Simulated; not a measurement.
# KBr: band edges against volume, part 2 of 3

Aim: follow the gap, extrema and masses of KBr with volume. The cell was relaxed beforehand at this level; its volume lies 10.0 % under that of the starting entry.

DFT LDA, scalar-relativistic, plane waves, PAW.

So far, gap on the ground-state mesh (eV): step 2 (tighter thresholds) 4.32; step 3 (another volume, V/V0 1.06) 4.16.

## (5) Effective masses, V/V0 1.06

The curvature is taken from levels at small steps around each extremum, in 13 directions and at two step lengths.

Contents of input.yaml:

```yaml
crystal:
  lattice:
    - [0.0, 3.2482831739, 3.2482831739]
    - [3.2482831739, 0.0, 3.2482831739]
    - [3.2482831739, 3.2482831739, 0.0]
  atoms:
    - { symbol: K, position: [0.0, 0.0, 0.0] }
    - { symbol: Br, position: [0.5, 0.5, 0.5] }
kpoints:
  mp_grid: { grid: [6, 6, 6] }
hamiltonian:
  xc: lda
scf:
  occupations: { method: gaussian, width: 0.01 }
  n_extra_bands: 8
output:
  eigenvalues: true
  eigenstates:
    kpoints:
      - [0.0, 0.0, 0.0]
      - [0.0, 0.004135843, 0.004135843]
      - [0.004135843, 0.0, 0.004135843]
      - [0.004135843, 0.004135843, 0.0]
      - [0.002924482, 0.002924482, 0.005848965]
      - [-0.002924482, 0.002924482, 0.0]
      - [0.002924482, 0.005848965, 0.002924482]
      - [-0.002924482, 0.0, 0.002924482]
      [... 98 more points cut here ...]
checkpoint:
  read: start.run
  write: ck
  compress: false
  write_wavefunctions: false
  write_every: 100000
```

Run with:

```bash
dft run input.yaml --threads 4 --pin off --max-ram 8192MiB --backend cpu --events-out ev --progress --plain --runs-dir out
```

Numbers of over 12 decimals in the logs are rounded to 6 here.

The program printed:

```text
[...]
Crystal: 2 atoms, lattice volume = 68.548 Å³
Basis set: ecut = 420 eV, 1363 PW (Γ)
Bands: 16, of which v1, the nominal top of the filled ones, is band 8 counted from 1 (7 counted from 0)
Symmetry: 48 space group operations
[...]
k-points: 16 of 216
[...]
SCF iter   2: F=-4193.624834 eV  HF=-4193.624834 eV  |F-HF|=6.31e-10  |Δ(HF+E_count)|=   1.27e-7  Δρ=1.06e-6  dr2=7.99e-10  ethr=1.57e-10  ⟨swp⟩=5.2  Hψ=923  notcnv=0
SCF 1 converged in 2 iterations: F = -4193.624834 eV  dr2 = 7.99e-10
[...]
SCF converged after 2 iterations
Free energy (F): -4193.624834 eV
[...]
Internal energy: -4193.624834 eV  (E = F + TS)
E sigma→0 (E₀):  -4193.624834 eV
Fermi energy:    3.195775 eV
[...]
--- Band table (eV; the first three rows and the last of 16) ---
  k-point 0: bands = [... 4 lower, -9.9262, 1.1181, 1.1181, 1.1181, 5.2734, 8.4781, 8.4781, 8.4781, ... 4 higher]
  k-point 1: bands = [... 4 lower, -9.8597, 0.6888, 1.0124, 1.0124, 5.9854, 8.3280, 8.8202, 8.8202, ... 4 higher]
  k-point 2: bands = [... 4 lower, -9.7359, 0.0384, 0.8162, 0.8162, 7.0997, 8.6543, 9.7339, 9.7339, ... 4 higher]
  k-point 15: bands = [... 4 lower, -9.8666, 0.3292, 0.5713, 0.6166, 7.4148, 8.9178, 9.2336, 10.2823, ... 4 higher]
```

Run time: 1.2 s. Hardware: 4 threads of Arm Neoverse V2, shared host; peak memory 0.3 GiB.

Numbers from this step:

* gap: 4.155 eV
* least direct gap at the extrema: 4.155 eV

Principal masses from central differences at 0.008 and 0.03 1/Å; none where several bands meet, where no mass tensor could be fitted or where the gap at the point is too small for a parabola. Band extrema:

```
      band  point  k1  k2  k3  valleys in the zone  degeneracy  E - E_VBM (eV)  direct gap there (eV)  m1 (m_e)  m2 (m_e)  m3 (m_e)  DOS mass of one valley (m_e)  conductivity mass (m_e)  non-parabolicity (1/eV)
conduction      Γ   0   0   0                    1           1           4.155                  4.155     0.352     0.352     0.352                         0.352                    0.352                        -
   valence      Γ   0   0   0                    1           3               0                  4.155         -         -         -                             -                        -                        -
```

Cartesian directions of the cell. Directional masses, by row:

```
      band  point  branch from the edge  offset from the edge (eV)  m along 100 (m_e)  m along 010 (m_e)  m along 001 (m_e)  m along 110 (m_e)  m along 101 (m_e)  m along 011 (m_e)  m along 111 (m_e)
conduction      Γ                     1                          0              0.352              0.352              0.352              0.352              0.352              0.352              0.352
   valence      Γ                     1                          0                3.4                3.4                3.4                3.4                3.4                3.4                2.5
   valence      Γ                     2                          0                3.4                3.4                3.4               2.21               2.21               2.21                2.5
   valence      Γ                     3                          0              0.495              0.495              0.495              0.538              0.538              0.538              0.553
```

Band alignment, in eV, zero at the valence-band maximum:

```
              energy (eV)
conduction Γ         4.16
   valence Γ         0.00
   valence Γ         0.00
   valence Γ         0.00
```

At V/V0 = 1.06 the gap is 4.16 eV, from Γ to Γ.

## (6) Another volume, V/V0 1.03

The next volume of the series.

The cell differs from the one that the last finished run ended in (a 4.594 → 4.550 Å, b 4.594 → 4.550 Å, c 4.594 → 4.550 Å).

Contents of input.yaml:

```yaml
crystal:
  lattice:
    - [0.0, 3.2173452638, 3.2173452638]
    - [3.2173452638, 0.0, 3.2173452638]
    - [3.2173452638, 3.2173452638, 0.0]
  atoms:
    - { symbol: K, position: [0.0, 0.0, 0.0] }
    - { symbol: Br, position: [0.5, 0.5, 0.5] }
kpoints:
  mp_grid: { grid: [6, 6, 6] }
hamiltonian:
  xc: lda
scf:
  occupations: { method: gaussian, width: 0.02 }
output:
  forces: true
  stress: true
  eigenvalues: true
```

The program printed:

```text
[...]
Crystal: 2 atoms, lattice volume = 66.607 Å³
Basis set: ecut = 420 eV, 1291 PW (Γ)
Bands: 12, of which v1, the nominal top of the filled ones, is band 8 counted from 1 (7 counted from 0)
Symmetry: 48 space group operations
[...]
k-points: 16 of 216
[...]
P = ⅓ Tr σ = -0.5561 GPa (-5.561 kbar)
--- Band table (eV; the first three rows and the last of 16) ---
  k-point 0: bands = [... 4 lower, -9.6652, 1.3294, 1.3294, 1.3294, 5.5645, 8.6869, 8.6869, 8.6869]
  k-point 1: bands = [... 4 lower, -9.5935, 0.8790, 1.2157, 1.2157, 6.2952, 8.5449, 9.0389, 9.0389]
  k-point 2: bands = [... 4 lower, -9.4599, 0.1982, 1.0055, 1.0055, 7.3930, 8.9367, 9.9800, 9.9800]
  k-point 15: bands = [... 4 lower, -9.6011, 0.5126, 0.7540, 0.8092, 7.6169, 9.2483, 9.5160, 10.6050]
[key lines of the parts left out:]
SCF converged after 6 iterations
Free energy (F): -4193.634468 eV
Fermi energy:    3.446994 eV
```

Elapsed: 0.32 s, on 4 threads; peak memory 0.29 GiB.

The run ends at a pressure of -0.56 GPa.

## (7) Bands over the whole zone, band mesh 14×14×14, V/V0 1.03

input.yaml, the sections that differ from step 6:

```yaml
kpoints:
  mp_grid: { grid: [6, 6, 6] }
  band_path:
    path:
      - [[0.0, 0.0, 0.0], [0.5, 0.0, 0.5], [0.625, 0.25, 0.625]]
      - [[0.375, 0.375, 0.75], [0.0, 0.0, 0.0], [0.5, 0.5, 0.5], [0.5, 0.25, 0.75], [0.5, 0.0, 0.5]]
    npoints: 8
scf:
  occupations: { method: gaussian, width: 0.01 }
  n_extra_bands: 8
output:
  eigenvalues: true
  boltztrap: { nscf_kmesh: [14, 14, 14] }
checkpoint:
  read: start.run
  write: ck
  compress: false
  write_wavefunctions: false
  write_every: 100000
# crystal, hamiltonian: as in step 6
```

The program printed:

```text
[...]
Crystal: 2 atoms, lattice volume = 66.607 Å³
Basis set: ecut = 420 eV, 1291 PW (Γ)
Bands: 16, of which v1, the nominal top of the filled ones, is band 8 counted from 1 (7 counted from 0)
Symmetry: 48 space group operations
[...]
k-points: 16 of 216
[...]
--- Band table (eV; the first three rows and the last of 16) ---
  k-point 0: bands = [... 4 lower, -9.6651, 1.3292, 1.3292, 1.3292, 5.5645, 8.6870, 8.6870, 8.6870, ... 4 higher]
  k-point 1: bands = [... 4 lower, -9.5934, 0.8788, 1.2156, 1.2156, 6.2951, 8.5449, 9.0389, 9.0389, ... 4 higher]
  k-point 2: bands = [... 4 lower, -9.4598, 0.1981, 1.0053, 1.0053, 7.3930, 8.9367, 9.9800, 9.9800, ... 4 higher]
  k-point 15: bands = [... 4 lower, -9.6010, 0.5125, 0.7539, 0.8090, 7.6169, 9.2483, 9.5160, 10.6050, ... 4 higher]
[key lines of the parts left out:]
SCF converged after 2 iterations
Free energy (F): -4193.634468 eV
Fermi energy:    3.446862 eV
```

Wall time 1.1 s (4 threads); peak memory 0.3 GiB; 3.9 s of CPU time.

The electronic bands at the labelled points (eV, zero at the Fermi level of the run; v1 is the highest filled band, c1 the lowest empty one):

```
    point     v3     v2     v1    c1    c2    c3    c4
        Γ  -2.12  -2.12  -2.12  2.12  5.24  5.24  5.24
  halfway  -2.98  -2.31  -2.31  3.69  4.06  6.62  6.83
        X  -3.05  -2.44  -2.44  3.35  5.03  7.20  7.45
  halfway  -3.02  -2.58  -2.46  3.58  5.31  7.00  7.37
        U  -2.92  -2.88  -2.51  4.17  6.07  6.27  7.08
jump to K  -2.92  -2.88  -2.51  4.17  6.07  6.27  7.08
  halfway  -3.07  -2.43  -2.41  3.97  4.91  6.07  6.67
        Γ  -2.12  -2.12  -2.12  2.12  5.24  5.24  5.24
  halfway  -2.93  -2.34  -2.34  3.47  5.16  6.00  6.00
        L  -3.53  -2.54  -2.54  4.29  6.09  7.59  7.59
  halfway  -3.27  -2.68  -2.56  4.71  5.54  6.82  7.17
        W  -2.80  -2.80  -2.77  5.05  5.05  6.14  6.92
  halfway  -2.98  -2.61  -2.56  3.82  5.52  6.56  7.33
        X  -3.05  -2.44  -2.44  3.35  5.03  7.20  7.45
```

The electronic bands as a text plot (rows in eV, shown from -3.5 to 6.2 only):

```
    6.0 |+               ++     +     ++    +   +++++     +++
    5.6 |  ++           +  +     +++++   +++ +++     ++    + +
    5.2 |++          +++    ++++   ++++++++++          ++++   +++
    4.8 |  ++     +++      ++++++++                  +++   +
    4.3 |    +  ++        +                     +++++       +
    3.9 |     ++++       +      +            +++             +
    3.5 |     ++  +++++++        ++         +                 +++
    3.1 |    +                             +
    2.7 |  ++                      ++    ++
    2.3 | +                          +  +
    1.9 |+                            ++
    1.5 |
    1.1 |
    0.7 |
    0.3 |
   -0.1 |
   -0.5 |
   -0.9 |
   -1.3 |
   -1.7 |
   -2.1 |*******                 ***********
   -2.5 |  **   *********************    *****************  *****
   -2.9 |    ***************    ***         *          **********
   -3.3 |                   ****             ***********
         Γ           X  U|K            Γ         L        W     X
```

On this path the gap is direct, 4.24 eV, with the valence top at Γ and the conduction bottom at Γ.

## (8) Curvature at the band edges, V/V0 1.03

input.yaml, the sections that differ from step 7:

```yaml
kpoints:
  mp_grid: { grid: [6, 6, 6] }
output:
  eigenvalues: true
  eigenstates:
    kpoints:
      - [0.0, 0.0, 0.0]
      - [0.0, 0.004096451, 0.004096451]
      - [0.004096451, 0.0, 0.004096451]
      - [0.004096451, 0.004096451, 0.0]
      - [0.002896628, 0.002896628, 0.005793257]
      - [-0.002896628, 0.002896628, 0.0]
      - [0.002896628, 0.005793257, 0.002896628]
      - [-0.002896628, 0.0, 0.002896628]
      [... 98 more points cut here ...]
# crystal, hamiltonian, scf, checkpoint: as in step 7
```

The program printed:

```text
[...]
Crystal: 2 atoms, lattice volume = 66.607 Å³
Basis set: ecut = 420 eV, 1291 PW (Γ)
Bands: 16, of which v1, the nominal top of the filled ones, is band 8 counted from 1 (7 counted from 0)
Symmetry: 48 space group operations
[...]
k-points: 16 of 216
[...]
--- Band table (eV; the first three rows and the last of 16) ---
  k-point 0: bands = [... 4 lower, -9.6651, 1.3292, 1.3292, 1.3292, 5.5645, 8.6870, 8.6870, 8.6870, ... 4 higher]
  k-point 1: bands = [... 4 lower, -9.5934, 0.8788, 1.2156, 1.2156, 6.2951, 8.5449, 9.0389, 9.0389, ... 4 higher]
  k-point 2: bands = [... 4 lower, -9.4598, 0.1981, 1.0053, 1.0053, 7.3930, 8.9367, 9.9800, 9.9800, ... 4 higher]
  k-point 15: bands = [... 4 lower, -9.6010, 0.5125, 0.7539, 0.8090, 7.6169, 9.2483, 9.5160, 10.6050, ... 4 higher]
[key lines of the parts left out:]
SCF converged after 2 iterations
Free energy (F): -4193.634468 eV
Fermi energy:    3.446862 eV
```

Wall time 1.1 s (4 threads); peak memory 0.3 GiB.

Principal masses from central differences at 0.008 and 0.03 1/Å; none where several bands meet, where no mass tensor could be fitted or where the gap at the point is too small for a parabola. Band extrema:

```
      band  point  k1  k2  k3  valleys in the zone  degeneracy  E - E_VBM (eV)  direct gap there (eV)  m1 (m_e)  m2 (m_e)  m3 (m_e)  DOS mass of one valley (m_e)  conductivity mass (m_e)  non-parabolicity (1/eV)
conduction      Γ   0   0   0                    1           1           4.235                  4.235     0.348     0.348     0.348                         0.348                    0.348                        -
   valence      Γ   0   0   0                    1           3               0                  4.235         -         -         -                             -                        -                        -
```

At V/V0 = 1.03 the gap is 4.24 eV, from Γ to Γ, against 4.16 eV (Γ to Γ) at 1.06.

## (9) Another volume, V/V0 0.97

The next volume of the series.

The cell differs from the one that the last finished run ended in (a 4.550 → 4.460 Å, b 4.550 → 4.460 Å, c 4.550 → 4.460 Å).

Contents of input.yaml:

```yaml
crystal:
  lattice:
    - [0.0, 3.1536186272, 3.1536186272]
    - [3.1536186272, 0.0, 3.1536186272]
    - [3.1536186272, 3.1536186272, 0.0]
  atoms:
    - { symbol: K, position: [0.0, 0.0, 0.0] }
    - { symbol: Br, position: [0.5, 0.5, 0.5] }
kpoints:
  mp_grid: { grid: [6, 6, 6] }
hamiltonian:
  xc: lda
scf:
  occupations: { method: gaussian, width: 0.02 }
output:
  forces: true
  stress: true
  eigenvalues: true
```

The program printed:

```text
[...]
Crystal: 2 atoms, lattice volume = 62.727 Å³
Basis set: ecut = 420 eV, 1243 PW (Γ)
Bands: 12, of which v1, the nominal top of the filled ones, is band 8 counted from 1 (7 counted from 0)
Symmetry: 48 space group operations
[...]
k-points: 16 of 216
[...]
P = ⅓ Tr σ = 0.6662 GPa (6.662 kbar)
--- Band table (eV; the first three rows and the last of 16) ---
  k-point 0: bands = [... 4 lower, -9.1021, 1.7977, 1.7977, 1.7977, 6.2110, 9.1397, 9.1397, 9.1397]
  k-point 1: bands = [... 4 lower, -9.0175, 1.3006, 1.6653, 1.6653, 6.9804, 9.0170, 9.5131, 9.5131]
  k-point 2: bands = [... 4 lower, -8.8596, 0.5526, 1.4227, 1.4227, 8.0246, 9.5645, 10.5133, 10.5133]
  k-point 15: bands = [... 4 lower, -9.0267, 0.9230, 1.1583, 1.2381, 8.0559, 9.9675, 10.1265, 11.3057]
[key lines of the parts left out:]
SCF converged after 6 iterations
Free energy (F): -4193.634038 eV
Fermi energy:    4.004430 eV
```

Run time: 0.32 s. Hardware: 4 threads; peak memory 0.28 GiB; 0.82 s of CPU time.

The run ends at a pressure of 0.67 GPa.

## (10) Band mesh and path, band mesh 14×14×14, V/V0 0.97

input.yaml, the sections that differ from step 9:

```yaml
kpoints:
  mp_grid: { grid: [6, 6, 6] }
  band_path:
    path:
      - [[0.0, 0.0, 0.0], [0.5, 0.0, 0.5], [0.625, 0.25, 0.625]]
      - [[0.375, 0.375, 0.75], [0.0, 0.0, 0.0], [0.5, 0.5, 0.5], [0.5, 0.25, 0.75], [0.5, 0.0, 0.5]]
    npoints: 8
scf:
  occupations: { method: gaussian, width: 0.01 }
  n_extra_bands: 8
output:
  eigenvalues: true
  boltztrap: { nscf_kmesh: [14, 14, 14] }
checkpoint:
  read: start.run
  write: ck
  compress: false
  write_wavefunctions: false
  write_every: 100000
# crystal, hamiltonian: as in step 9
```

The program printed:

```text
[...]
Crystal: 2 atoms, lattice volume = 62.727 Å³
Basis set: ecut = 420 eV, 1243 PW (Γ)
Bands: 16, of which v1, the nominal top of the filled ones, is band 8 counted from 1 (7 counted from 0)
Symmetry: 48 space group operations
[...]
k-points: 16 of 216
[...]
--- Band table (eV; the first three rows and the last of 16) ---
  k-point 0: bands = [... 4 lower, -9.1021, 1.7976, 1.7976, 1.7976, 6.2110, 9.1397, 9.1397, 9.1397, ... 4 higher]
  k-point 1: bands = [... 4 lower, -9.0174, 1.3005, 1.6652, 1.6652, 6.9804, 9.0170, 9.5131, 9.5131, ... 4 higher]
  k-point 2: bands = [... 4 lower, -8.8596, 0.5525, 1.4226, 1.4226, 8.0246, 9.5645, 10.5133, 10.5133, ... 4 higher]
  k-point 15: bands = [... 4 lower, -9.0266, 0.9229, 1.1582, 1.2380, 8.0559, 9.9675, 10.1265, 11.3057, ... 4 higher]
[key lines of the parts left out:]
SCF converged after 3 iterations
Free energy (F): -4193.634038 eV
Fermi energy:    4.004323 eV
```

The job ended after 1.1 s (4 threads; peak memory 0.29 GiB).

## (11) Effective masses, V/V0 0.97

input.yaml, the sections that differ from step 10:

```yaml
kpoints:
  mp_grid: { grid: [6, 6, 6] }
output:
  eigenvalues: true
  eigenstates:
    kpoints:
      - [0.0, 0.0, 0.0]
      - [0.0, 0.004015312, 0.004015312]
      - [0.004015312, 0.0, 0.004015312]
      - [0.004015312, 0.004015312, 0.0]
      - [0.002839254, 0.002839254, 0.005678509]
      - [-0.002839254, 0.002839254, 0.0]
      - [0.002839254, 0.005678509, 0.002839254]
      - [-0.002839254, 0.0, 0.002839254]
      [... 151 more points cut here ...]
# crystal, hamiltonian, scf, checkpoint: as in step 10
```

The program printed:

```text
[...]
Crystal: 2 atoms, lattice volume = 62.727 Å³
Basis set: ecut = 420 eV, 1243 PW (Γ)
Bands: 16, of which v1, the nominal top of the filled ones, is band 8 counted from 1 (7 counted from 0)
Symmetry: 48 space group operations
[...]
k-points: 16 of 216
[...]
--- Band table (eV; the first three rows and the last of 16) ---
  k-point 0: bands = [... 4 lower, -9.1021, 1.7976, 1.7976, 1.7976, 6.2110, 9.1397, 9.1397, 9.1397, ... 4 higher]
  k-point 1: bands = [... 4 lower, -9.0174, 1.3005, 1.6652, 1.6652, 6.9804, 9.0170, 9.5131, 9.5131, ... 4 higher]
  k-point 2: bands = [... 4 lower, -8.8596, 0.5525, 1.4226, 1.4226, 8.0246, 9.5645, 10.5133, 10.5133, ... 4 higher]
  k-point 15: bands = [... 4 lower, -9.0266, 0.9229, 1.1582, 1.2380, 8.0559, 9.9675, 10.1265, 11.3057, ... 4 higher]
[key lines of the parts left out:]
SCF converged after 3 iterations
Free energy (F): -4193.634038 eV
Fermi energy:    4.004323 eV
```

It took 1.4 s on 4 threads; peak memory 0.32 GiB.

At V/V0 = 0.97 the gap is 4.41 eV, from Γ to Γ, against 4.24 eV (Γ to Γ) at 1.03.

## (12) Another volume, V/V0 0.94

The next volume of the series.

The cell differs from the one that the last finished run ended in (a 4.460 → 4.413 Å, b 4.460 → 4.413 Å, c 4.460 → 4.413 Å).

Contents of input.yaml:

```yaml
crystal:
  lattice:
    - [0.0, 3.1207660441, 3.1207660441]
    - [3.1207660441, 0.0, 3.1207660441]
    - [3.1207660441, 3.1207660441, 0.0]
  atoms:
    - { symbol: K, position: [0.0, 0.0, 0.0] }
    - { symbol: Br, position: [0.5, 0.5, 0.5] }
kpoints:
  mp_grid: { grid: [6, 6, 6] }
hamiltonian:
  xc: lda
scf:
  occupations: { method: gaussian, width: 0.02 }
output:
  forces: true
  stress: true
  eigenvalues: true
```

The program printed:

```text
[...]
Crystal: 2 atoms, lattice volume = 60.787 Å³
Basis set: ecut = 420 eV, 1243 PW (Γ)
Bands: 12, of which v1, the nominal top of the filled ones, is band 8 counted from 1 (7 counted from 0)
Symmetry: 48 space group operations
[...]
k-points: 16 of 216
[...]
P = ⅓ Tr σ = 1.4636 GPa (14.636 kbar)
--- Band table (eV; the first three rows and the last of 16) ---
  k-point 0: bands = [... 4 lower, -8.7978, 2.0580, 2.0580, 2.0580, 6.5711, 9.3856, 9.3856, 9.3856]
  k-point 1: bands = [... 4 lower, -8.7051, 1.5351, 1.9146, 1.9146, 7.3600, 9.2750, 9.7707, 9.7707]
  k-point 2: bands = [... 4 lower, -8.5324, 0.7496, 1.6533, 1.6533, 8.3643, 9.9151, 10.8029, 10.8029]
  k-point 15: bands = [... 4 lower, -8.7152, 1.1534, 1.3827, 1.4778, 8.2948, 10.3592, 10.4572, 11.6869]
[key lines of the parts left out:]
SCF converged after 6 iterations
Free energy (F): -4193.621295 eV
Fermi energy:    4.314564 eV
```

Run time: 0.32 s. Hardware: 4 threads; peak memory 0.28 GiB; 0.82 s of CPU time.

The run ends at a pressure of 1.46 GPa.

(Continued in part 3 of 3.)

[Launcher and loader lines and one remark on files are left out of these logs.]

[Logs are printed without paths, hosts, clocks, repeated set-up lines and the standing remarks that a program may print on its own settings, such as how far it seeks lower states.]

[Hosts, paths, dates, database ids (printed as entryN), source tags and the programs' standing remarks are cut or masked in the printed files.]
